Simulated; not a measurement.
# Ga2CoS4: which magnetic order is lowest

Aim: find out whether Ga2CoS4 carries moments, and which collinear order costs least.

Calculated with an electronic-structure code; PBEsol with U = 2.8 eV on Co d; plane-wave spin-polarised DFT, collinear, default PAW files, self-consistent single point.

Most raw output is cut from this account.

In doubt: couplings from runs with rigid moments are approximate, which bears on exchange couplings and what follows from them.

## Step 1: Set-up

The structure is tetragonal, space group I-4 (No. 82). The conventional cell has a = 5.292 Å, b = 5.292 Å, c = 10.514 Å, α = 90.00°, β = 90.00°, γ = 90.00°. Nearest to Ga lie 4 S at 2.32 Å. Nearest to Ga lie 4 S at 2.31 Å. Co has 4 S at 2.27 Å nearest. Nearest to S lie 1 Co at 2.27 Å and 2 Ga at 2.31 to 2.32 Å. Farther neighbours and most contacts between anions are not listed.

## Step 2: Order 1, typed as ferro +

The first start has every moment pointing the same way.

The input, input.yaml:

```yaml
crystal:
  lattice:
    - [-2.645994, 2.645994, 5.256855]
    - [2.645994, -2.645994, 5.256855]
    - [2.645994, 2.645994, -5.256855]
  atoms:
    - { symbol: Ga, position: [0.5, 0.5, 0.0] }
    - { symbol: Ga, position: [0.25, 0.75, 0.5] }
    - { symbol: Co, position: [0.0, 0.0, 0.0], spin: 3.0 }
    - { symbol: S, position: [0.11366, 0.621337, 0.988529] }
    - { symbol: S, position: [0.874869, 0.88634, 0.507677] }
    - { symbol: S, position: [0.378663, 0.367192, 0.492323] }
    - { symbol: S, position: [0.632808, 0.125131, 0.011471] }
magnetization:
  spin_polarized: true
kpoints:
  mp_grid: { grid: [8, 8, 8] }
hamiltonian:
  xc: pbesol
  hubbard:
    sites: [{ species: Co, l: d, u_eff: 2.8 }]
    projectors: ortho-atomic
scf:
  occupations: { method: fermi_dirac, width: 0.05 }
checkpoint:
  write: ground.run
  compress: false
  write_wavefunctions: false
  write_every: 100000
```

Run with:

```console
$ dft run input.yaml --threads 4 --pin off --max-ram 8192MiB --backend cpu --events-out ev --progress --plain --runs-dir out
```

Wall time 50 s (4 threads of Arm Neoverse V1, shared host); peak memory 1.1 GiB.

Site moment by atom:

```csv
atom,site moment (μB)
Ga1,0.01
Ga2,0.01
Co3,2.30
S4,0.06
S5,0.06
S6,0.06
S7,0.06
```

The run ends ferromagnetic, with moments up to 2.30 μB.

## Step 3: Start 2: antiferro q=(0,0,1/2) +−

Wavevectors q are in fractions of the reciprocal vectors of the first cell as typed.

Now an order with opposed moments, at the same cutoff and smearing.

To compare like with like, the orbital state of the lowest run so far is carried over.

This order needs a doubled cell of 14 atoms.

The input, input.yaml:

```yaml
crystal:
  lattice:
    - [-2.645994, 2.645994, 5.256855]
    - [2.645994, -2.645994, 5.256855]
    - [5.291988, 5.291988, -10.51371]
  atoms:
    - { symbol: Ga, position: [0.5, 0.5, 0.0] }
    - { symbol: Ga, position: [0.5, 0.5, 0.5] }
    - { symbol: Ga, position: [0.25, 0.75, 0.25] }
    - { symbol: Ga, position: [0.25, 0.75, 0.75] }
    - { symbol: Co, position: [0.0, 0.0, 0.0], spin: 3.0 }
    - { symbol: Co, position: [0.0, 0.0, 0.5], spin: -3.0 }
    - { symbol: S, position: [0.11366, 0.621337, 0.4942645] }
    - { symbol: S, position: [0.11366, 0.621337, 0.9942645] }
    - { symbol: S, position: [0.874869, 0.88634, 0.2538385] }
    - { symbol: S, position: [0.874869, 0.88634, 0.7538385] }
    - { symbol: S, position: [0.378663, 0.367192, 0.2461615] }
    - { symbol: S, position: [0.378663, 0.367192, 0.7461615] }
    - { symbol: S, position: [0.632808, 0.125131, 0.0057355] }
    - { symbol: S, position: [0.632808, 0.125131, 0.5057355] }
magnetization:
  spin_polarized: true
kpoints:
  mp_grid: { grid: [8, 8, 4] }
hamiltonian:
  xc: pbesol
  hubbard:
    occupation_matrices:
      a2_more:
        matrix:
          - [0.9863, 0.0, 0.0, 0.0, 0.0]
          - [0.0, 0.9867, 0.0, 0.0, 0.0]
          - [0.0, 0.0, 0.9867, 0.0, 0.0]
          - [0.0, 0.0, 0.0, 0.9895, 0.0035]
          - [0.0, 0.0, 0.0, 0.0035, 0.9864]
      a2_less:
        matrix:
          - [0.9711, 0.0, 0.0, 0.0, 0.0]
          - [0.0, 0.204, 0.0, 0.0, 0.0]
          - [0.0, 0.0, 0.204, 0.0, 0.0]
          - [0.0, 0.0, 0.0, 0.9343, -0.169]
          - [0.0, 0.0, 0.0, -0.169, 0.2654]
    sites:
      - { site: 4, l: d, u_eff: 2.8, starting_ns: [{ spin: up, occupation_matrix: a2_more }, { spin: down, occupation_matrix: a2_less }] }
      - { site: 5, l: d, u_eff: 2.8, starting_ns: [{ spin: up, occupation_matrix: a2_less }, { spin: down, occupation_matrix: a2_more }] }
    projectors: ortho-atomic
scf:
  occupations: { method: fermi_dirac, width: 0.05 }
  lower_state_search: "off"
checkpoint:
  write: ground.run
  compress: false
  write_wavefunctions: false
  write_every: 100000
```

The job ended after 2.2 min (4 threads; peak memory 2.9 GiB; 8.9 min of CPU time).

Site moment by atom:

```csv
atom,site moment (μB)
Ga1,0.00
Ga2,0.00
Ga3,0.00
Ga4,0.00
Co5,2.30
Co6,-2.30
S7,-0.05
S8,0.05
S9,-0.06
S10,0.06
S11,0.06
S12,-0.06
S13,0.05
S14,-0.05
```

The run ends antiferromagnetic, with moments up to 2.30 μB, 0.600 meV an atom below the first run in free energy.

## Step 4: Start 3: antiferro q=(0,1/2,0) +−

A self-consistent run from these starting moments shows which magnetic state they lead to.

To compare like with like, the orbital state of the lowest run so far is carried over.

This order needs a doubled cell of 14 atoms.

This run holds the same structure in another cell (b 6.453 → 12.905 Å, c 12.905 → 6.453 Å).

The input, input.yaml:

```yaml
crystal:
  lattice:
    - [-2.645994, 2.645994, 5.256855]
    - [5.291988, -5.291988, 10.51371]
    - [2.645994, 2.645994, -5.256855]
  atoms:
    - { symbol: Ga, position: [0.5, 0.25, 0.0] }
    - { symbol: Ga, position: [0.5, 0.75, 0.0] }
    - { symbol: Ga, position: [0.25, 0.375, 0.5] }
    - { symbol: Ga, position: [0.25, 0.875, 0.5] }
    - { symbol: Co, position: [0.0, 0.0, 0.0], spin: 3.0 }
    - { symbol: Co, position: [0.0, 0.5, 0.0], spin: -3.0 }
    - { symbol: S, position: [0.11366, 0.3106685, 0.988529] }
    - { symbol: S, position: [0.11366, 0.8106685, 0.988529] }
    - { symbol: S, position: [0.874869, 0.44317, 0.507677] }
    - { symbol: S, position: [0.874869, 0.94317, 0.507677] }
    - { symbol: S, position: [0.378663, 0.183596, 0.492323] }
    - { symbol: S, position: [0.378663, 0.683596, 0.492323] }
    - { symbol: S, position: [0.632808, 0.0625655, 0.011471] }
    - { symbol: S, position: [0.632808, 0.5625655, 0.011471] }
magnetization:
  spin_polarized: true
kpoints:
  mp_grid: { grid: [8, 4, 8] }
hamiltonian:
  xc: pbesol
  hubbard:
    occupation_matrices:
      a2_more:
        matrix:
          - [0.9863, 0.0, 0.0, 0.0, 0.0]
          - [0.0, 0.9865, 0.0, 0.0, 0.0]
          - [0.0, 0.0, 0.9865, 0.0, 0.0]
          - [0.0, 0.0, 0.0, 0.9893, 0.0035]
          - [0.0, 0.0, 0.0, 0.0035, 0.9862]
      a2_less:
        matrix:
          - [0.971, 0.0, 0.0, -0.0002, -0.0001]
          - [0.0, 0.2052, 0.0009, 0.0, 0.0]
          - [0.0, 0.0009, 0.2051, 0.0, 0.0]
          - [-0.0002, 0.0, 0.0, 0.9362, -0.1663]
          - [-0.0001, 0.0, 0.0, -0.1663, 0.2644]
    sites:
      - { site: 4, l: d, u_eff: 2.8, starting_ns: [{ spin: up, occupation_matrix: a2_more }, { spin: down, occupation_matrix: a2_less }] }
      - { site: 5, l: d, u_eff: 2.8, starting_ns: [{ spin: up, occupation_matrix: a2_less }, { spin: down, occupation_matrix: a2_more }] }
    projectors: ortho-atomic
scf:
  occupations: { method: fermi_dirac, width: 0.05 }
  lower_state_search: "off"
checkpoint:
  write: ground.run
  compress: false
  write_wavefunctions: false
  write_every: 100000
```

It took 2.8 min on 4 threads; peak memory 4.3 GiB.

Site moment by atom:

```csv
atom,site moment (μB)
Ga1,0.00
Ga2,0.00
Ga3,0.00
Ga4,0.00
Co5,2.29
Co6,-2.29
S7,-0.05
S8,0.05
S9,-0.05
S10,0.05
S11,0.05
S12,-0.05
S13,0.05
S14,-0.05
```

The run ends antiferromagnetic, with moments up to 2.29 μB, 1.85 meV an atom below the first run in free energy.

## Step 5: Order 4, typed as antiferro q=(1/2,1/2,1/2) +−

To compare like with like, the orbital state of the lowest run so far is carried over.

The cell is doubled to 14 atoms to hold this order.

This run holds the same structure in another cell (a 6.453 → 12.905 Å, b 12.905 → 10.514 Å, c 6.453 → 5.292 Å, α 131.6 → 90.0°, β 131.6 → 65.8°, γ 70.9 → 35.4°).

The input, input.yaml:

```yaml
crystal:
  lattice:
    - [-5.291988, 5.291988, 10.51371]
    - [0.0, 0.0, 10.51371]
    - [0.0, 5.291988, 0.0]
  atoms:
    - { symbol: Ga, position: [0.0, 0.5, 0.0] }
    - { symbol: Ga, position: [0.5, 0.5, 0.0] }
    - { symbol: Ga, position: [0.5, 0.75, 0.5] }
    - { symbol: Ga, position: [0.0, 0.75, 0.5] }
    - { symbol: Co, position: [0.0, 0.0, 0.0], spin: 3.0 }
    - { symbol: Co, position: [0.5, 0.0, 0.0], spin: -3.0 }
    - { symbol: S, position: [0.251897, 0.621337, 0.988529] }
    - { symbol: S, position: [0.751897, 0.621337, 0.988529] }
    - { symbol: S, position: [0.740426, 0.88634, 0.507677] }
    - { symbol: S, position: [0.240426, 0.88634, 0.507677] }
    - { symbol: S, position: [0.759574, 0.367192, 0.492323] }
    - { symbol: S, position: [0.259574, 0.367192, 0.492323] }
    - { symbol: S, position: [0.248103, 0.125131, 0.011471] }
    - { symbol: S, position: [0.748103, 0.125131, 0.011471] }
magnetization:
  spin_polarized: true
kpoints:
  mp_grid: { grid: [4, 8, 8] }
hamiltonian:
  xc: pbesol
  hubbard:
    occupation_matrices:
      a2_more:
        matrix:
          - [0.9857, 0.0, 0.0, 0.0, 0.0]
          - [0.0, 0.986, 0.0, 0.0, 0.0]
          - [0.0, 0.0, 0.9859, 0.0, 0.0]
          - [0.0, 0.0, 0.0, 0.9893, 0.0035]
          - [0.0, 0.0, 0.0, 0.0035, 0.9861]
      a2_less:
        matrix:
          - [0.9718, 0.0012, -0.0002, 0.0, 0.0]
          - [0.0012, 0.2091, -0.0001, -0.0001, 0.0004]
          - [-0.0002, -0.0001, 0.2083, -0.0006, -0.0005]
          - [0.0, -0.0001, -0.0006, 0.9359, -0.1668]
          - [0.0, 0.0004, -0.0005, -0.1668, 0.2626]
    sites:
      - { site: 4, l: d, u_eff: 2.8, starting_ns: [{ spin: up, occupation_matrix: a2_more }, { spin: down, occupation_matrix: a2_less }] }
      - { site: 5, l: d, u_eff: 2.8, starting_ns: [{ spin: up, occupation_matrix: a2_less }, { spin: down, occupation_matrix: a2_more }] }
    projectors: ortho-atomic
scf:
  occupations: { method: fermi_dirac, width: 0.05 }
  lower_state_search: "off"
checkpoint:
  write: ground.run
  compress: false
  write_wavefunctions: false
  write_every: 100000
```

Wall time 2.9 min (4 threads); peak memory 4.2 GiB.

The run ends antiferromagnetic, with moments up to 2.30 μB, 0.458 meV an atom below the first run in free energy.

## Step 6: Run 5 (antiferro q=(0,0,1/2) +−)

An open shell under U can end in several orbital states, so this order is run again from the occupation matrices of the lowest run so far.

input.yaml, the sections that differ from step 5:

```yaml
crystal:
  lattice:
    - [-2.645994, 2.645994, 5.256855]
    - [2.645994, -2.645994, 5.256855]
    - [5.291988, 5.291988, -10.51371]
  atoms:
    - { symbol: Ga, position: [0.5, 0.5, 0.0] }
    - { symbol: Ga, position: [0.5, 0.5, 0.5] }
    - { symbol: Ga, position: [0.25, 0.75, 0.25] }
    - { symbol: Ga, position: [0.25, 0.75, 0.75] }
    - { symbol: Co, position: [0.0, 0.0, 0.0], spin: 3.0 }
    - { symbol: Co, position: [0.0, 0.0, 0.5], spin: -3.0 }
    - { symbol: S, position: [0.11366, 0.621337, 0.4942645] }
    - { symbol: S, position: [0.11366, 0.621337, 0.9942645] }
    - { symbol: S, position: [0.874869, 0.88634, 0.2538385] }
    - { symbol: S, position: [0.874869, 0.88634, 0.7538385] }
    - { symbol: S, position: [0.378663, 0.367192, 0.2461615] }
    - { symbol: S, position: [0.378663, 0.367192, 0.7461615] }
    - { symbol: S, position: [0.632808, 0.125131, 0.0057355] }
    - { symbol: S, position: [0.632808, 0.125131, 0.5057355] }
kpoints:
  mp_grid: { grid: [8, 8, 4] }
# magnetization, hamiltonian, scf, checkpoint: as in step 5
```

Wall time 3.8 min (4 threads); peak memory 4.3 GiB; 15 min of CPU time.

The run ends antiferromagnetic, with moments up to 2.30 μB, 0.600 meV an atom below the first run in free energy.

It ends on the same state as the earlier run of this order.

## Step 7: Run 6 (ferro +)

The same order again, its shells started from the orbital state of the lowest run.

The input, input.yaml:

```yaml
crystal:
  lattice:
    - [-2.645994, 2.645994, 5.256855]
    - [2.645994, -2.645994, 5.256855]
    - [2.645994, 2.645994, -5.256855]
  atoms:
    - { symbol: Ga, position: [0.5, 0.5, 0.0] }
    - { symbol: Ga, position: [0.25, 0.75, 0.5] }
    - { symbol: Co, position: [0.0, 0.0, 0.0], spin: 3.0 }
    - { symbol: S, position: [0.11366, 0.621337, 0.988529] }
    - { symbol: S, position: [0.874869, 0.88634, 0.507677] }
    - { symbol: S, position: [0.378663, 0.367192, 0.492323] }
    - { symbol: S, position: [0.632808, 0.125131, 0.011471] }
magnetization:
  spin_polarized: true
kpoints:
  mp_grid: { grid: [8, 8, 8] }
hamiltonian:
  xc: pbesol
  hubbard:
    occupation_matrices:
      a2_more:
        matrix:
          - [0.9857, 0.0, 0.0, 0.0, 0.0]
          - [0.0, 0.986, 0.0, 0.0, 0.0]
          - [0.0, 0.0, 0.9859, 0.0, 0.0]
          - [0.0, 0.0, 0.0, 0.9893, 0.0035]
          - [0.0, 0.0, 0.0, 0.0035, 0.9861]
      a2_less:
        matrix:
          - [0.9718, 0.0012, -0.0002, 0.0, 0.0]
          - [0.0012, 0.2091, -0.0001, -0.0001, 0.0004]
          - [-0.0002, -0.0001, 0.2083, -0.0006, -0.0005]
          - [0.0, -0.0001, -0.0006, 0.9359, -0.1668]
          - [0.0, 0.0004, -0.0005, -0.1668, 0.2626]
    sites:
      - { site: 2, l: d, u_eff: 2.8, starting_ns: [{ spin: up, occupation_matrix: a2_more }, { spin: down, occupation_matrix: a2_less }] }
    projectors: ortho-atomic
scf:
  occupations: { method: fermi_dirac, width: 0.05 }
  lower_state_search: "off"
checkpoint:
  write: ground.run
  compress: false
  write_wavefunctions: false
  write_every: 100000
```

Wall time 2.3 min (4 threads); peak memory 2.5 GiB; 9 min of CPU time.

The run ends ferromagnetic, with moments up to 2.30 μB.

It ends on the same state as the earlier run of this order.

## Step 8: Ranking

Lowest of the starts tried; no proof of the ground state. Ranking, by row:

```csv
typed order,final state,order kept,energy over the lowest (meV an atom),energy (meV a magnetic atom),largest moment (μB),net moment (μB a cell),atoms
"antiferro q=(0,1/2,0) +-",antiferromagnetic,yes,0,0,2.289,0,14
"antiferro q=(0,0,1/2) +-",antiferromagnetic,yes,1.252,8.761,2.298,0,14
"antiferro q=(1/2,1/2,1/2) +-",antiferromagnetic,yes,1.393,9.752,2.297,0,14
ferro +,ferromagnetic,yes,1.851,12.96,2.302,3,7
```

## Step 9: Do the couplings give these energies?

Couplings from a run on the lowest state (rigid moments), for some of the shells:

```csv
pair,distance (Å),mean J (meV),range within the shell (meV)
Co–Co,5.29,-0.406,0
Co–Co,6.45,-0.129,0
Co–Co,7.48,-1.35,0
Co–Co,9.88,-0.125,0.12
Co–Co,10.51,-0.00369,0
Co–Co,10.58,8.2e-4,0
```

With E = −Σ J e·e over ordered pairs, summed pair by pair out to 11.77 Å, the orders cost (meV a magnetic atom):

```csv
typed order,self-consistent,from the couplings
"antiferro q=(0,1/2,0) +-",0.0,0.0
"antiferro q=(0,0,1/2) +-",8.8,9.2
"antiferro q=(1/2,1/2,1/2) +-",9.8,9.4
ferro +,13.0,15.5
```

## Step 10: Summary of results

```
lowest state found                : antiferromagnetic (typed antiferro q=(0,1/2,0) +−)
largest site moment in that state : 2.29 μB
net moment a cell in that state   : 0 μB
next state                        : antiferromagnetic, 8.76 meV a magnetic atom higher
```

What this shows: Of the runs that finished, the antiferromagnetic state from the start «antiferro q=(0,1/2,0) +−» lies lowest, with moments up to 2.29 μB, 8.8 meV a magnetic atom below the next, another antiferromagnetic state. The moments on Co change by no more than 1 % between the orders, so they keep their size. A coupling run on the lowest state with moments reads a negative rotation (-0.017 meV a cell at q = (-0.50, 0.00, 0.00) of its cell, a point of a coarse mesh), so another order, collinear or not, may lie lower; for orders in the ranking the self-consistent energies outweigh this reading. The couplings rank the orders as the self-consistent runs do; the largest miss is 2.53 meV, on an order at 13.0 meV.

Caveats: Only the starts of this study were tried; further patterns, canted and longer-period orders are not in the ranking. The cell is a computed entry of a database, at its computed volume; whether it is the phase that this substance takes at low temperature was not checked, so the results belong to this structure alone. The program's own search for lower states was off in the run that this rests on.

[Logs and program files are shortened in this print: banners, set-up blocks, solver, clock and traceback lines can be left out without a mark of their own.]

[Logs are printed without paths, hosts, clocks, repeated set-up lines and the standing remarks that a program may print on its own settings, such as how far it seeks lower states.]

[Hosts, paths, dates, database ids (printed as entryN), source tags and the programs' standing remarks are cut or masked in the printed files.]

[Where a cell is said to come from a database of computed structures, the database is the Materials Project.]
